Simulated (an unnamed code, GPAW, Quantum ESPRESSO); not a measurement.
# Angle-resolved view of monolayer ZrHBr, part 3 of 6

Aim: the bands that angle-resolved photoemission would see on monolayer ZrHBr, and the vacuum level.

unnamed code, Quantum ESPRESSO 7.5 and GPAW 26.7.0; DFT, LDA, plane-wave PAW, default files, scalar-relativistic (the session's first sound run).

So far. Step 2 (The crystal that the slab is cut from): At the Fermi level the DOS is 1.80 states/eV a cell, and on the broadened curves Zr 4d holds 89 % of the total there. Step 4 (Bands by layer): The largest force component on a free atom is 0.113 eV/Å. The relaxation held a dispersion term that this run leaves out, so the two needn't agree; the term doesn't enter the levels. At the Fermi level the DOS is 2.00 states/eV a cell, and on the broadened curves Zr 4d holds 92 % of the total there.

### Step 5. The same cell in Quantum ESPRESSO

This step: DFT, LDA, plane waves, ultrasoft GBRV pseudopotentials, scalar-relativistic (Quantum ESPRESSO 7.5).

The main run's cell is run in Quantum ESPRESSO, with other potentials, to see which digits hang on the program.

Contents of scf.in:

```
&control
  calculation = 'scf'
  prefix = 'pes'
  outdir = './tmp'
  pseudo_dir = './pp'
  tprnfor = .true.
/
&system
  ibrav = 0
  nat = 6
  ntyp = 3
  ecutwfc = 40.0
  ecutrho = 200.0
  occupations = 'smearing'
  nbnd = 28
  smearing = 'fd'
  degauss = 0.00367
/
&electrons
  conv_thr = 6e-09
  mixing_beta = 0.3
  electron_maxstep = 120
  mixing_mode = 'local-TF'
/
ATOMIC_SPECIES
Br 79.9040 br_lda_v1.4.uspp.F.UPF
Zr 91.2240 zr_lda_v1.uspp.F.UPF
H 1.0080 h_lda_v1.4.uspp.F.UPF
CELL_PARAMETERS angstrom
 3.450975235 -0.000000000 0.000000000
 -1.725487617 2.988632221 0.000000000
 0.000000000 0.000000000 21.775042781
ATOMIC_POSITIONS crystal
Br 0.666666667 0.333333333 0.647897380
Zr 0.333333333 0.666666667 0.564083887
H 0.666666667 0.333333333 0.527222885
H 0.333333333 0.666666667 0.472777115
Zr 0.666666667 0.333333333 0.435916113
Br 0.333333333 0.666666667 0.352102620
K_POINTS automatic
12 12 1 0 0 0
```

Started as:

```bash
OMP_NUM_THREADS=1 mpirun -n 8 pw.x -nk 8 -in scf.in > scf.out
```

Log:

```text
Program PWSCF v.7.5 starts

     This program is part of the open-source Quantum ESPRESSO suite
     for quantum simulation of materials; please cite
         "P. Giannozzi et al., J. Phys.:Condens. Matter 21 395502 (2009);
         "P. Giannozzi et al., J. Phys.:Condens. Matter 29 465901 (2017);
         "P. Giannozzi et al., J. Chem. Phys. 152 154105 (2020);
          URL
     in publications or presentations arising from this work. More details at

     Parallel version (MPI & OpenMP), running on       8 processor cores
     Number of MPI processes:                 8
     Threads/MPI process:                     1

     MPI processes distributed on     1 nodes
     68696 MiB available memory on the printing compute node when the environment starts

     Current dimensions of program PWSCF are:
     Max number of different atomic species (ntypx) = 10
     Max number of k-points (npk) =  40000
     Max angular momentum in pseudopotentials (lmaxx) =  4
     Message from routine setup:
     using ibrav=0 with symmetry is DISCOURAGED, use correct ibrav instead

     K-points division:     npool     =       8
     Subspace diagonalization in iterative solution of the eigenvalue problem:
     a serial algorithm will be used

     G-vector sticks info
     --------------------
     sticks:   dense  smooth     PW     G-vecs:    dense   smooth      PW
     Sum         583     475    151                72455    51735    8701

     Using Slab Decomposition

     bravais-lattice index     =            0
     lattice parameter (alat)  =       6.5214  a.u.
     unit-cell volume          =    1515.5488 (a.u.)^3
     number of atoms/cell      =            6
     number of atomic types    =            3
     number of electrons       =        40.00
     number of Kohn-Sham states=           28
     kinetic-energy cutoff     =      40.0000  Ry
     charge density cutoff     =     200.0000  Ry
     scf convergence threshold =      6.0E-09
     mixing beta               =       0.3000
     number of iterations used =            8  local-TF  mixing
     Exchange-correlation=  SLA  PZ   NOGX NOGC
                           (   1   1   0   0   0   0   0)

     celldm(1)=   6.521398  celldm(2)=   0.000000  celldm(3)=   0.000000
     celldm(4)=   0.000000  celldm(5)=   0.000000  celldm(6)=   0.000000

     crystal axes: (cart. coord. in units of alat)
               a(1) = (   1.000000  -0.000000   0.000000 )
               a(2) = (  -0.500000   0.866025   0.000000 )
               a(3) = (   0.000000   0.000000   6.309823 )

     reciprocal axes: (cart. coord. in units 2 pi/alat)
               b(1) = (  1.000000  0.577350 -0.000000 )
               b(2) = (  0.000000  1.154701 -0.000000 )
               b(3) = ( -0.000000 -0.000000  0.158483 )

     PseudoPot. # 1 for Br read from file:
     ./pp/br_lda_v1.4.uspp.F.UPF
     Pseudo is Ultrasoft + core correction, Zval =  7.0
     Generated by new atomic code, or converted to UPF format
     Using radial grid of  879 points,  6 beta functions with:
                l(1) =   0
                l(2) =   0
                l(3) =   1
                l(4) =   1
                l(5) =   2
                l(6) =   2
     Q(r) pseudized with  8 coefficients,  rinner =    1.100   1.100   1.100
                                                       1.100   1.100

     PseudoPot. # 2 for Zr read from file:
     ./pp/zr_lda_v1.uspp.F.UPF
     Pseudo is Ultrasoft + core correction, Zval = 12.0
     Generated by new atomic code, or converted to UPF format
     Using radial grid of  887 points,  6 beta functions with:
                l(1) =   0
                l(2) =   0
                l(3) =   1
                l(4) =   1
                l(5) =   2
                l(6) =   2
     Q(r) pseudized with  6 coefficients,  rinner =    1.200   1.200   1.200
                                                       1.200   1.200

     PseudoPot. # 3 for H  read from file:
     ./pp/h_lda_v1.4.uspp.F.UPF
     Pseudo is Ultrasoft, Zval =  1.0
     Generated by new atomic code, or converted to UPF format
     Using radial grid of  615 points,  2 beta functions with:
                l(1) =   0
                l(2) =   0
     Q(r) pseudized with  8 coefficients,  rinner =    0.700

     atomic species   valence    mass     pseudopotential
     Br                7.00    79.90400     Br( 1.00)
     Zr               12.00    91.22400     Zr( 1.00)
     H                 1.00     1.00800     H ( 1.00)

     12 Sym. Ops., with inversion, found

   Cartesian axes

     site n.     atom                  positions (alat units)
         1        Br     tau(   1) = (   0.5000000   0.2886751   4.0881178  )
         2        Zr     tau(   2) = (  -0.0000000   0.5773503   3.5592695  )
         3        H      tau(   3) = (   0.5000000   0.2886751   3.3266831  )
         4        H      tau(   4) = (  -0.0000000   0.5773503   2.9831399  )
         5        Zr     tau(   5) = (   0.5000000   0.2886751   2.7505535  )
         6        Br     tau(   6) = (  -0.0000000   0.5773503   2.2217052  )

     number of k points=    19  Fermi-Dirac smearing, width (Ry)=  0.0037
                       cart. coord. in units 2pi/alat
        k(    1) = (   0.0000000   0.0000000   0.0000000), wk =   0.0138889
        k(    2) = (   0.0000000   0.0962250   0.0000000), wk =   0.0833333
        k(    3) = (   0.0000000   0.1924501   0.0000000), wk =   0.0833333
        k(    4) = (   0.0000000   0.2886751   0.0000000), wk =   0.0833333
        k(    5) = (   0.0000000   0.3849002   0.0000000), wk =   0.0833333
        k(    6) = (   0.0000000   0.4811252   0.0000000), wk =   0.0833333
        k(    7) = (   0.0000000  -0.5773503   0.0000000), wk =   0.0416667
        k(    8) = (   0.0833333   0.1443376   0.0000000), wk =   0.0833333
        k(    9) = (   0.0833333   0.2405626   0.0000000), wk =   0.1666667
        k(   10) = (   0.0833333   0.3367877   0.0000000), wk =   0.1666667
        k(   11) = (   0.0833333   0.4330127   0.0000000), wk =   0.1666667
        k(   12) = (   0.0833333   0.5292377   0.0000000), wk =   0.1666667
        k(   13) = (   0.1666667   0.2886751   0.0000000), wk =   0.0833333
        k(   14) = (   0.1666667   0.3849002   0.0000000), wk =   0.1666667
        k(   15) = (   0.1666667   0.4811252   0.0000000), wk =   0.1666667
        k(   16) = (   0.1666667   0.5773503   0.0000000), wk =   0.0833333
        k(   17) = (   0.2500000   0.4330127   0.0000000), wk =   0.0833333
        k(   18) = (   0.2500000   0.5292377   0.0000000), wk =   0.1666667
[...]

     total energy              =    -294.41508277 Ry
     estimated scf accuracy    <       0.00050089 Ry

     iteration # 10     ecut=    40.00 Ry     beta= 0.30
     Davidson diagonalization with overlap
     ethr =  1.25E-06,  avg # of iterations =  3.9

     negative rho (up, down):  1.190E-01 0.000E+00

     total energy              =    -294.41501171 Ry
     estimated scf accuracy    <       0.00034952 Ry

     iteration # 11     ecut=    40.00 Ry     beta= 0.30
     Davidson diagonalization with overlap
     ethr =  8.74E-07,  avg # of iterations =  4.4

     negative rho (up, down):  1.188E-01 0.000E+00

     total energy              =    -294.41504909 Ry
     estimated scf accuracy    <       0.00000886 Ry

     iteration # 12     ecut=    40.00 Ry     beta= 0.30
     Davidson diagonalization with overlap
     ethr =  2.22E-08,  avg # of iterations =  2.6

     negative rho (up, down):  1.182E-01 0.000E+00

     total energy              =    -294.41505372 Ry
     estimated scf accuracy    <       0.00000309 Ry

     iteration # 13     ecut=    40.00 Ry     beta= 0.30
     Davidson diagonalization with overlap
     ethr =  7.73E-09,  avg # of iterations =  4.5

     negative rho (up, down):  1.182E-01 0.000E+00

     total energy              =    -294.41505412 Ry
     estimated scf accuracy    <       0.00000011 Ry

     iteration # 14     ecut=    40.00 Ry     beta= 0.30
     Davidson diagonalization with overlap
     ethr =  2.65E-10,  avg # of iterations =  2.9

     negative rho (up, down):  1.182E-01 0.000E+00

     total energy              =    -294.41505417 Ry
     estimated scf accuracy    <       0.00000002 Ry

     iteration # 15     ecut=    40.00 Ry     beta= 0.30
     Davidson diagonalization with overlap
     ethr =  5.39E-11,  avg # of iterations =  1.4

     negative rho (up, down):  1.182E-01 0.000E+00

     End of self-consistent calculation

          k = 0.0000 0.0000 0.0000 (  6563 PWs)   bands (ev):

   -46.8265 -46.7911 -25.2762 -24.9688 -24.6968 -24.6968 -24.6571 -24.6571
   -14.9111 -14.8741  -5.8304  -4.5534  -2.3651  -1.4482  -1.0298  -1.0298
    -0.9787  -0.9787   1.8411   2.6057   2.6057   3.1193   3.1193   4.7358
     4.7358   4.8499   4.8499   5.1962

          k = 0.0000 0.0962 0.0000 (  6533 PWs)   bands (ev):

   -46.8232 -46.7889 -25.2655 -24.9711 -24.7229 -24.7043 -24.6880 -24.6626
   -14.8659 -14.8326  -5.7298  -4.4640  -2.4324  -1.4975  -1.3024  -1.2749
    -1.0765  -1.0342   1.8348   2.3894   2.6359   3.0056   3.2285   4.5579
     4.7382   4.7731   4.9531   5.6124

          k = 0.0000 0.1925 0.0000 (  6509 PWs)   bands (ev):

   -46.8141 -46.7829 -25.2362 -24.9831 -24.7898 -24.7690 -24.7247 -24.6776
   -14.7407 -14.7168  -5.4552  -4.2327  -2.6860  -2.0815  -1.8071  -1.5732
    -1.2076  -1.1891   1.6588   1.9900   2.7777   2.9939   3.5550   4.3873
     4.7371   4.8683   5.1879   6.2832

          k = 0.0000 0.2887 0.0000 (  6471 PWs)   bands (ev):

   -46.8013 -46.7749 -25.1965 -25.0224 -24.8821 -24.8508 -24.7519 -24.6985
   -14.5642 -14.5517  -5.0941  -3.9709  -3.1925  -2.9347  -2.1443  -1.7519
    -1.4012  -1.3893   1.2628   1.7664   3.0379   3.3542   4.0995   4.3524
     4.8579   5.0326   5.4231   6.8136

          k = 0.0000 0.3849 0.0000 (  6476 PWs)   bands (ev):

   -46.7879 -46.7675 -25.1638 -25.0934 -24.9710 -24.8918 -24.7786 -24.7197
   -14.3802 -14.3766  -4.8302  -3.8685  -3.7732  -3.4565  -2.3077  -1.9425
    -1.6077  -1.5691   0.9802   1.7257   3.2921   3.9837   4.4431   4.8069
     5.0216   5.3444   5.5833   6.8292

          k = 0.0000 0.4811 0.0000 (  6438 PWs)   bands (ev):

   -46.7773 -46.7628 -25.1653 -25.1562 -25.0029 -24.9157 -24.7979 -24.7352
[...]
5.5064   5.6643   5.7565   6.3168

          k = 0.0000-0.5774 0.0000 (  6414 PWs)   bands (ev):

[...]
5.6862   5.7649   5.8509   5.9495

          k = 0.0833 0.1443 0.0000 (  6523 PWs)   bands (ev):

[...]
4.7432   4.8329   5.0895   6.1664

          k = 0.0833 0.2406 0.0000 (  6497 PWs)   bands (ev):

[...]
4.8493   4.9919   5.2908   6.6399

          k = 0.0833 0.3368 0.0000 (  6476 PWs)   bands (ev):

[...]
5.0669   5.2674   5.4758   7.0408

          k = 0.0833 0.4330 0.0000 (  6465 PWs)   bands (ev):

[...]
5.3681   5.5544   5.7647   6.7161

          k = 0.0833 0.5292 0.0000 (  6450 PWs)   bands (ev):

[...]
5.5325   5.7267   6.0964   6.4424

          k = 0.1667 0.2887 0.0000 (  6489 PWs)   bands (ev):

[...]
5.1162   5.3580   5.3601   7.1938

          k = 0.1667 0.3849 0.0000 (  6470 PWs)   bands (ev):

[...]
5.4923   5.5807   5.9027   7.1047

          k = 0.1667 0.4811 0.0000 (  6466 PWs)   bands (ev):

[...]
5.6581   5.8175   6.4935   6.9876

          k = 0.1667 0.5774 0.0000 (  6454 PWs)   bands (ev):

[...]
5.4086   5.7363   6.6605   7.0757

          k = 0.2500 0.4330 0.0000 (  6473 PWs)   bands (ev):

[...]
-14.1907 -14.1891  -4.3381  -4.0621  -3.8267  -3.3672  -2.8560  -2.6662
    -2.1801  -1.9935   0.8230   2.3966   3.0103   4.0524   4.6959   5.1429
     5.8088   5.8099   6.7075   7.2750

          k = 0.2500 0.5292 0.0000 (  6459 PWs)   bands (ev):

   -46.7665 -46.7604 -25.1280 -25.1190 -24.9780 -24.9373 -24.8954 -24.8603
   -14.1189 -14.1171  -4.2880  -4.0381  -3.7548  -3.4918  -3.0256  -2.9706
    -2.2277  -2.1166   0.7719   2.6913   3.1045   4.5108   4.9264   5.1243
     5.3718   5.7258   7.1297   7.3289

          k = 0.3333 0.5774 0.0000 (  6450 PWs)   bands (ev):

   -46.7620 -46.7620 -25.1106 -25.1106 -24.9867 -24.9176 -24.9176 -24.9050
   -14.0915 -14.0915  -3.9358  -3.9358  -3.7965  -3.7431  -3.1923  -3.1923
    -2.1904  -2.1904   0.7316   2.9493   3.1812   4.8155   4.8155   4.8589
     5.4021   5.4021   7.3431   7.3431

     the Fermi energy is     2.6147 ev

!    total energy              =    -294.41505417 Ry
     estimated scf accuracy    <          4.4E-09 Ry
     smearing contrib. (-TS)   =      -0.00126466 Ry
     internal energy E=F+TS    =    -294.41378951 Ry

     The total energy is F=E-TS. E is the sum of the following terms:
     one-electron contribution =   -1581.14255381 Ry
     hartree contribution      =     794.31738456 Ry
     xc contribution           =     -88.69349575 Ry
     ewald contribution        =     581.10487549 Ry

     convergence has been achieved in  15 iterations

     negative rho (up, down):  1.182E-01 0.000E+00

     Forces acting on atoms (cartesian axes, Ry/au):

     atom    1 type  1   force =     0.00000000   -0.00000000    0.00512972
     atom    2 type  2   force =     0.00000000    0.00000000    0.00243099
     atom    3 type  3   force =     0.00000000    0.00000000    0.00031058
     atom    4 type  3   force =    -0.00000000    0.00000000   -0.00031058
     atom    5 type  2   force =    -0.00000000   -0.00000000   -0.00243099
     atom    6 type  1   force =    -0.00000000    0.00000000   -0.00512972

     Total force =     0.008040     Total SCF correction =     0.000287

     XML data file, charge density, pseudopotentials, collected wavefunctions

     Called by init_run:

     Called by electrons:

     Called by c_bands:

     Called by *egterg:

     Called by h_psi:

     General routines

     Parallel routines

=------------------------------------------------------------------------------=
   JOB DONE.
=------------------------------------------------------------------------------=
```

This step gave:

| Item | Value |
| --- | --- |
| free energy | -4005.7209 eV |
| Fermi energy | 2.615 eV |

### Step 6. Quantum ESPRESSO: planar potential

pp.x writes the bare plus Hartree potential and average.x takes its planar mean, whose flat part in the vacuum is the vacuum level.

Contents of pp.in:

```
&inputpp
  prefix = 'pes'
  outdir = './tmp'
  filplot = 'v.dat'
  plot_num = 11
/
```

Contents of average.in:

```
1
v.dat
1.0
400
3
3.779
```

Started as:

```bash
OMP_NUM_THREADS=1 pp.x -in pp.in > pp.out
OMP_NUM_THREADS=1 average.x < average.in > average.out
```

Log:

```text
[banner, memory and clock lines left out]
Program POST-PROC v.7.5 starts

          URL

     ./tmp/pes.save/

     IMPORTANT: XC functional enforced from input :
     Exchange-correlation= PZ
                           (   1   1   0   0   0   0   0)
     Any further DFT definition will be discarded
     Please, verify this is what you really want

     G-vector sticks info

     negative rho (up, down):  1.182E-01 0.000E+00

     Calling punch_plot, plot_num =  11
     Writing data to file  v.dat
     Message from routine chdens:
     namelist plot not found or invalid, exiting
```

Numbers from this step:

```yaml
work_function_upper_face: 3.751 eV
work_function_lower_face: 3.751 eV
```

From the Fermi level. The planar mean, electrostatic potential by z:

```csv
z (Å),"planar mean, electrostatic potential (eV)"
0.0,3.75
0.5,3.75
1.0,3.75
1.5,3.75
2.0,3.75
2.5,3.75
3.0,3.75
3.5,3.75
4.0,3.75
4.5,3.75
5.0,3.74
5.5,3.70
6.0,3.49
6.5,2.44
7.0,-2.36
7.5,4.69
8.0,-0.616
8.5,-4.46
9.0,-12.8
9.5,-23.3
10.0,-12.6
10.5,-2.42
11.0,-0.00910
11.5,-5.90
12.0,-19.1
12.5,-20.8
13.0,-6.96
13.5,-5.48
14.0,5.47
14.5,-1.11
15.0,0.618
15.5,3.11
16.0,3.62
16.5,3.72
17.0,3.75
17.5,3.75
18.0,3.75
18.5,3.75
19.0,3.75
19.5,3.75
20.0,3.75
20.5,3.75
21.0,3.75
21.5,3.75
```

(Part 3 of 6 ends here.)

[Logs are printed without paths, hosts, clocks, repeated set-up lines and the standing remarks that a program may print on its own settings, such as how far it seeks lower states.]

[Hosts, paths, dates, database ids (printed as entryN), source tags and the programs' standing remarks are cut or masked in the printed files.]

[Maps of the electrostatic potential energy from the unnamed code leave out the sawtooth potential of an applied field or a dipole correction, so their vacuum need not be flat; work functions include it.]
